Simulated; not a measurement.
# A failed many-body run on Bi3O4Cl (C2/c)

Aim: the G0W0 gap of Bi3O4Cl (C2/c). The first input has a fault.

Method: G0W0 on LDA, plane waves, PAW.

### 1. Starting point

It takes space group C2/c (No. 15, monoclinic). Conventional cell: a = 19.281 Å, b = 5.648 Å, c = 5.695 Å, α = 90.00°, β = 105.65°, γ = 90.00°. Bi has 4 O at 2.19 to 2.37 Å nearest. Bi has 3 O at 2.10 to 2.13 Å and 1 Cl at 3.22 Å nearest. Cl has 4 Bi at 3.22 to 3.31 Å nearest. O has 2 Bi at 2.10 to 2.13 Å nearest. O has 3 Bi at 2.10 to 2.37 Å nearest. Farther neighbours and most contacts between anions are not listed.

The cell and positions come from the Crystallography Open Database and are kept as given unless a step says otherwise. Spin-orbit coupling is left out unless a step names it. The default PAW set here is soft_2. Its files were made with PBE.

### 2. First try

input.yaml

```yaml
crystal:
  lattice:
    - [9.6406818171, -2.8238, 0.0]
    - [9.6406818171, 2.8238, 0.0]
    - [-1.5365156966, 0.0, 5.484222887]
  atoms:
    - { symbol: Bi, position: [0.2925, 0.7075, 0.75] }
    - { symbol: Bi, position: [0.7075, 0.2925, 0.25] }
    - { symbol: Bi, position: [0.93879, 0.35443, 0.9332] }
    - { symbol: Bi, position: [0.64557, 0.06121, 0.5668] }
    - { symbol: Bi, position: [0.06121, 0.64557, 0.0668] }
    - { symbol: Bi, position: [0.35443, 0.93879, 0.4332] }
    - { symbol: Cl, position: [0.0, 0.5, 0.5] }
    - { symbol: Cl, position: [0.5, 0.0, 0.0] }
    - { symbol: O, position: [0.055, 0.1312, 0.6074] }
    - { symbol: O, position: [0.8688, 0.945, 0.8926] }
    - { symbol: O, position: [0.945, 0.8688, 0.3926] }
    - { symbol: O, position: [0.1312, 0.055, 0.1074] }
    - { symbol: O, position: [0.4988, 0.6314, 0.4794] }
    - { symbol: O, position: [0.3686, 0.5012, 0.0206] }
    - { symbol: O, position: [0.5012, 0.3686, 0.5206] }
    - { symbol: O, position: [0.6314, 0.4988, 0.9794] }
kpoints:
  mp_grid: { grid: [2, 2, 2] }
hamiltonian:
  xc: lda
scf:
  occupations: { method: fixed }
gw:
  n_empty_bands: 485
  ecut_chi: 10
  qp_bands: [v4, c4]
  qp_kpoints: band_edges
  screening: { model: contour_deformation }
```

Command:

```bash
$ dft run input.yaml --threads 3 --pin off --max-ram 92160MiB --backend cuda --events-out ev --progress --plain --runs-dir out --devices 1 --max-vram 13GiB
```

Numbers of over 12 decimals in the logs are rounded to 6 here.

Output:

```text
GPUs: using 1 of 1 available (devices: 1).
Engine: dft, x86_64-unknown-linux-gnu
Pseudopotentials: kind: paw
Pseudopotential: Bi, paw, valence charge 15, recommended cutoff 420 eV (normal), Bi.paw
Pseudopotential: Cl, paw, valence charge 7, recommended cutoff 420 eV (normal), Cl.paw
Pseudopotential: O, paw, valence charge 6, recommended cutoff 420 eV (normal), O.paw
Functional definition: SPW92
  exchange = slater_x
  correlation = pw_c
device memory: the entry about to start is reckoned to put 5.0 GiB on a device that reports 33.6 GiB free (of which the cap on the GPU budget leaves the run 13.0 GiB)
GPU FFT provider: cuFFT
GPU libraries: cuBLAS 13.8.2, cuFFT 12.4.0, cuSOLVER 12.3.4
Crystal: 16 atoms, lattice volume = 298.598 Å³
Basis set: ecut = 420 eV, 5857 PW (Γ)
Bands: 92, of which v1, the nominal top of the filled ones, is band 76 counted from 1 (75 counted from 0)
Symmetry: 4 space group operations
Space group: C2/c (ITA 15), of the structure as read, at distance tolerance 6.7e-5 Å
k-points: 6 of 8
Non-local potential: Bi, projectors of the file, l = 0: 2, l = 1: 2, l = 2: 2, l = 3: 2
Non-local potential: Cl, projectors of the file, l = 0: 2, l = 1: 2, l = 2: 2
Non-local potential: O, projectors of the file, l = 0: 2, l = 1: 2, l = 2: 1
PAW form: soft (Blöchl's): semilocal exchange-correlation on the pseudo side does not see the compensation charge
PAW frozen core: Bi, regenerated for the run's functional, and the local potential with it (the file was generated under x = pbe(κ = 0.804, μ = 0.219515), c = pbe(β = 0.066725))
PAW frozen core: Cl, regenerated for the run's functional, and the local potential with it (the file was generated under x = pbe(κ = 0.804, μ = 0.219515), c = pbe(β = 0.066725))
PAW frozen core: O, regenerated for the run's functional, and the local potential with it (the file was generated under x = pbe(κ = 0.804, μ = 0.219515), c = pbe(β = 0.066725))
PAW one-centre angular grid: Bi, 590 points (default); XC on 64 Gauss nodes
PAW one-centre angular grid: Cl, 110 points (default); XC on 64 Gauss nodes
PAW one-centre angular grid: O, 110 points (default); XC on 64 Gauss nodes
Initial density: superposition of atomic densities (neutral atoms: chi_scale 0, normalization atom), corrected by the library's trained network
Initial wavefunctions: pseudopotential atomic-orbital guess
GPU buffer pool allocated for 207360 grid points (all kernels)
GPU transforms: local potential and band sums: pruned to the plane-wave sphere, on 72×72×40
Functional: x = slater, c = lda
SCF iter   1: F=—  HF=-79044.925265 eV  |F-HF|=—  |Δ(HF+E_count)|=         —  Δρ=1.41e-2  dr2=6.08e-1  ethr=1.77e-3  ⟨swp⟩=5.0  Hψ=1776  notcnv=0  defer=80
preconditioner: auto → Resta (q_TF=auto, 2.438 Å⁻¹)  ε∞=3.4  [insulator: Δε(μ)=2.323 eV  Ē_g=17.222 eV  n_scr=62 (ndim 8)  ℏωp=26.5 eV  f_vac=0.034  ε∞_Penn≈3.4]
SCF iter   2: F=—  HF=-79044.815874 eV  |F-HF|=—  |Δ(HF+E_count)|=   1.09e-1  Δρ=6.70e-3  dr2=1.17e-1  ethr=4.00e-4  ⟨swp⟩=2.5  Hψ=909  notcnv=0  defer=83
SCF iter   3: F=—  HF=-79044.793142 eV  |F-HF|=—  |Δ(HF+E_count)|=   2.27e-2  Δρ=1.98e-3  dr2=8.88e-3  ethr=7.67e-5  ⟨swp⟩=2.0  Hψ=685  notcnv=0  defer=84
SCF iter   4: F=—  HF=-79044.790680 eV  |F-HF|=—  |Δ(HF+E_count)|=   2.46e-3  Δρ=5.04e-4  dr2=7.08e-4  ethr=5.85e-6  ⟨swp⟩=2.3  Hψ=794  notcnv=0  defer=84
SCF iter   5: F=—  HF=-79044.790625 eV  |F-HF|=—  |Δ(HF+E_count)|=   5.44e-5  Δρ=3.52e-4  dr2=3.73e-4  ethr=4.66e-7  ⟨swp⟩=2.0  Hψ=763  notcnv=0  defer=68
SCF iter   6: F=—  HF=-79044.790565 eV  |F-HF|=—  |Δ(HF+E_count)|=   5.98e-5  Δρ=7.11e-5  dr2=1.35e-5  ethr=2.45e-7  ⟨swp⟩=2.0  Hψ=672  notcnv=0  defer=60
SCF iter   7: F=—  HF=-79044.790569 eV  |F-HF|=—  |Δ(HF+E_count)|=   3.85e-6  Δρ=1.78e-5  dr2=1.06e-6  ethr=8.89e-9  ⟨swp⟩=2.2  Hψ=816  notcnv=0  defer=60
[...]
NSCF: frozen V_eff on 6 k-points
G₀W₀ screening: q 1/6
[... further progress lines ...]
device memory: the entry about to start is reckoned to put 1.4 GiB on a device that reports 24.9 GiB free (of which the cap on the GPU budget leaves the run 13.0 GiB)
NSCF: frozen V_eff on 1 k-points
device memory: the entry about to start is reckoned to put 1.4 GiB on a device that reports 25.0 GiB free (of which the cap on the GPU budget leaves the run 13.0 GiB)
NSCF: frozen V_eff on 1 k-points
device memory: the entry about to start is reckoned to put 1.4 GiB on a device that reports 25.0 GiB free (of which the cap on the GPU budget leaves the run 13.0 GiB)
NSCF: frozen V_eff on 1 k-points
SCF converged after 8 iterations
Free energy (F): -79044.790570 eV
Harris-Foulkes:  -79044.790570 eV  (|F-HF|=8.63e-9)
Internal energy: -79044.790570 eV  (E = F + TS)
E sigma→0 (E₀):  -79044.790570 eV
Fermi energy:    7.396617 eV
--- Per-component energies (eV) ---
  E_band       = -741.993986
  E_kinetic    = 3523.944439
  E_local      = -14007.208952  (includes V_loc(G=0)·N_el)
  E_nonlocal   = 3870.204069
  E_hartree    = 4879.864689
  E_xc         = -1694.070443
  E_vxc        = -1855.167738  (∫ρ·V_xc dr)
  E_paw        = -64548.355309  (= ΣΔE_a)
  E_vpaw       = -2033.520070  (= ΣTr[D̂ρ^β])
  E_aug_tail   = 0.016297  (compensation charges beyond the density's cutoff)
  E_ewald      = -11070.312406
  E_core_change = 1.127046  (= ΣΔE_core)
  E_smearing   = -0.000000  (= −TS)
  E_closure    = 0.000000  (closes the sum)
  Σ components = -79044.790570   (vs F -79044.790570, Δ=0.00e0)
--- Band table (eV; the first three rows and the last of 6) ---
  k-point 0: bands = [... 72 lower, 6.6397, 6.7635, 6.8479, 7.1240, 10.1097, 10.3092, 10.5713, 10.9102, ... 12 higher]
  k-point 1: bands = [... 72 lower, 6.7285, 6.7285, 7.0773, 7.0773, 10.4594, 10.4594, 11.2242, 11.2242, ... 12 higher]
  k-point 2: bands = [... 72 lower, 6.5707, 6.6008, 6.7044, 7.3966, 10.4831, 10.9701, 11.1859, 11.2931, ... 12 higher]
  k-point 5: bands = [... 72 lower, 6.7856, 6.7856, 7.0281, 7.0281, 10.8557, 10.8557, 11.2603, 11.2603, ... 12 higher]
--- G₀W₀: contour deformation, 6 samples at zero and on the imaginary axis and 1 off it, 8 q-points, 485 empty bands' worth ---
  eigenvalues of the whole cell's RPA ε∞ on this k-mesh (on a slab, of 1 + 4πα/V) = 6.1279, 6.3026, 6.6040; static W/v taken at q = 0 is 0.155827
  bands read: the sum over 561 bands ends inside a degenerate multiplet in 2 slots, whose members it reads at an even weight; the widest, k=1: bands 561 to 562 (counted from 1) at 1/2 each
  gw.qp_kpoints: band_edges: 6 of 6 stored k-points solved, in 1 pass; an edge of the gap read off the rows below is read off those points alone
    ik  band        ε_KS         Σx   Σc(E_QP)       V_xc       Z   E_QP_lin       E_QP  E_QP is
     0    73      6.6397   -25.2755     3.9621   -20.2661  0.8017     5.5726     5.5925  root
     0    74      6.7635   -23.2825     3.2216   -19.4205  0.8106     6.1168     6.1230  root
     0    75      6.8479   -23.2790     3.0202   -19.8308  0.8162     6.4175     6.4199  root
     0    76      7.1240   -23.8370     3.1254   -20.2136  0.8157     6.6225     6.6259  root
     0    77     10.1097    -9.8750    -3.1232   -14.2267  0.8356    11.3562    11.3382  root
     0    78     10.3092    -9.7639    -3.1787   -14.1215  0.8338    11.5050    11.4880  root
     0    79     10.5713   -11.2250    -3.1240   -15.6581  0.8326    11.9024    11.8803  root
     0    80     10.9102   -10.4838    -3.2687   -15.0139  0.8314    12.1956    12.1717  root
     1    73      6.7285   -23.9028     3.4162   -19.7964  0.8098     6.0309     6.0383  root
     1    74      6.7285   -23.9028     3.4162   -19.7964  0.8098     6.0309     6.0383  root
     1    75      7.0773   -23.8437     3.0596   -20.3290  0.8167     6.6194     6.6221  root
     1    76      7.0773   -23.8437     3.0596   -20.3290  0.8167     6.6194     6.6221  root
     1    77     10.4594   -10.0947    -3.1802   -14.4355  0.8321    11.6368    11.6200  root
     1    78     10.4594   -10.0947    -3.1802   -14.4355  0.8321    11.6368    11.6200  root
[...]
5    76      7.0281   -23.8699     3.0867   -20.3149  0.8153     6.5568     6.5598  root
     5    77     10.8557    -9.8357    -3.3058   -14.2986  0.8283    12.0309    12.0126  root
     5    78     10.8557    -9.8357    -3.3058   -14.2986  0.8283    12.0309    12.0126  root
     5    79     11.2603   -10.6484    -3.3936   -15.3441  0.8249    12.5893    12.5624  root
     5    80     11.2603   -10.6484    -3.3936   -15.3441  0.8249    12.5893    12.5624  root
```

The job ended after 35 s (1 × NVIDIA H100 80GB HBM3 (shared by 6 runs) with 3 threads of AMD EPYC 7R13 (Zen 3), shared host; peak memory 1.7 GiB).

**What went wrong?**

The run ended normally, though the input holds a fault or crude settings.

The fault: screening cutoff of 10 eV. Nearly all local fields and short-range correlation are left out.

It printed a gap of 4.06 eV, which is an artefact of the settings.

### 3. A better input

G0W0 replaces the xc potential by the self-energy, built once from these orbitals. Only a window of levels is corrected, while the sums run over the empty bands that the input names.

Edit input.yaml of step 2 so:

```diff
@@ -23,3 +23,3 @@
 kpoints:
-  mp_grid: { grid: [2, 2, 2] }
+  mp_grid: { grid: [4, 4, 4] }
 hamiltonian:
@@ -29,4 +29,4 @@
 gw:
-  n_empty_bands: 485
-  ecut_chi: 10
+  n_empty_bands: 467
+  ecut_chi: 78
   qp_bands: [v4, c4]
```

Output:

```text
GPUs: using 1 of 1 available (devices: 1).
[...]
GPU FFT provider: cuFFT
GPU libraries: cuBLAS 13.8.2, cuFFT 12.4.0, cuSOLVER 12.3.4
Crystal: 16 atoms, lattice volume = 298.598 Å³
Basis set: ecut = 420 eV, 5857 PW (Γ)
Bands: 92, of which v1, the nominal top of the filled ones, is band 76 counted from 1 (75 counted from 0)
[... 1 set-up line as in the run before ...]
[...]
k-points: 24 of 64
[...]
GPU buffer pool allocated for 207360 grid points (all kernels)
[...]
SCF iter   1: F=—  HF=-79045.018776 eV  |F-HF|=—  |Δ(HF+E_count)|=         —  Δρ=1.42e-2  dr2=6.17e-1  ethr=1.77e-3  ⟨swp⟩=5.0  Hψ=7217  notcnv=0  defer=322
[...]
SCF iter   8: F=-79044.878331 eV  HF=-79044.878331 eV  |F-HF|=8.37e-9  |Δ(HF+E_count)|=   4.49e-7  Δρ=2.75e-6  dr2=2.79e-8  ethr=6.58e-11  ⟨swp⟩=9.0  Hψ=10221  notcnv=0
SCF 1 converged in 8 iterations: F = -79044.878331 eV  dr2 = 2.79e-8
[...]
0    73      6.6346   -25.2168     4.8018   -20.2782  0.7258     6.4975     6.4978  root
     0    74      6.7635   -23.2182     3.7205   -19.4047  0.7453     6.6704     6.6706  root
     0    75      6.8433   -23.2576     3.3115   -19.8560  0.7513     6.7530     6.7532  root
     0    76      7.1283   -23.7784     3.5231   -20.2165  0.7507     7.0894     7.0894  root
     0    77     10.1107    -9.9574    -3.3480   -14.2304  0.8104    11.0447    11.0357  root
     0    78     10.3092    -9.8519    -3.3561   -14.1227  0.8088    11.2330    11.2239  root
     0    79     10.5710   -11.3398    -3.2684   -15.6623  0.8036    11.6371    11.6251  root
     0    80     10.9148   -10.5910    -3.4572   -15.0121  0.8089    11.8894    11.8787  root
[...]
23    77     10.8550    -9.9244    -3.4228   -14.3001  0.8002    11.8191    11.8079  root
    23    78     10.8550    -9.9244    -3.4228   -14.3001  0.8002    11.8191    11.8079  root
    23    79     11.2589   -10.7097    -3.5746   -15.3396  0.7944    12.3297    12.3141  root
    23    80     11.2589   -10.7097    -3.5746   -15.3396  0.7944    12.3297    12.3141  root
[key lines of the parts left out:]
SCF converged after 8 iterations
Free energy (F): -79044.878331 eV
Fermi energy:    7.401679 eV
```

Run time: 5.3 min. Hardware: 1 × NVIDIA H100 80GB HBM3 (shared by 6 runs) with 3 threads; peak memory 3.6 GiB; 9.2 min of CPU time.

This step gave:

* bands summed: 543
* RPA ε∞ on this mesh (eigenvalues): 5.364, 5.398, 5.588
* plane waves in the screening matrix: 461
* q-points in the mesh: 64
* G0W0 gap on the mesh: 3.339 eV
* k of the valence top: 0, -0.5, 0
* k of the conduction bottom: -0.5, -0.5, 0
* starting gap on the mesh: 2.476 eV
* Z at the valence top: 0.7519
* Z at the conduction bottom: 0.8157
* least direct G0W0 gap on the computed points: 3.401 eV

The gap on the mesh goes from 2.48 eV to 3.34 eV, a correction of +0.86 eV. Between the two edge states, bare exchange in place of the xc potential would open the gap by 7.58 eV, and correlation takes back 6.71 eV.

### 4. What came out

```yaml
first_try: converged after 35 s
better_run: G0W0 gap on the mesh 3.34 eV (4×4×4 mesh, 467 empty bands, screening to 78 eV)
```

The second run differs in: mesh, empty bands and screening cutoff (eV). Bands and cutoff are finite, so the gap is not at the basis limit. The miss can reach some tenths of an eV and take either sign; the mesh is an error of its own. Where an edge is built on 6p states of lead, bismuth or thallium, scalar-relativistic gaps usually stand too wide, by a few tenths to over one eV. The many-body steps are scalar-relativistic: spin-orbit coupling is not in them.

[Paths, hosts, dates, memory and timing lines, banners, echoed tables and standing remarks are left out of the program output.]

[Logs are printed without paths, hosts, clocks, repeated set-up lines and the standing remarks that a program may print on its own settings, such as how far it seeks lower states.]

[Runs of the session that timed out or met a known fault of the program may be left out.]

[Cells called generated may have been cut or substituted from an entry of the Crystallography Open Database or the Materials Project.]

[Hosts, paths, dates, database ids (printed as entryN), source tags and the programs' standing remarks are cut or masked in the printed files.]
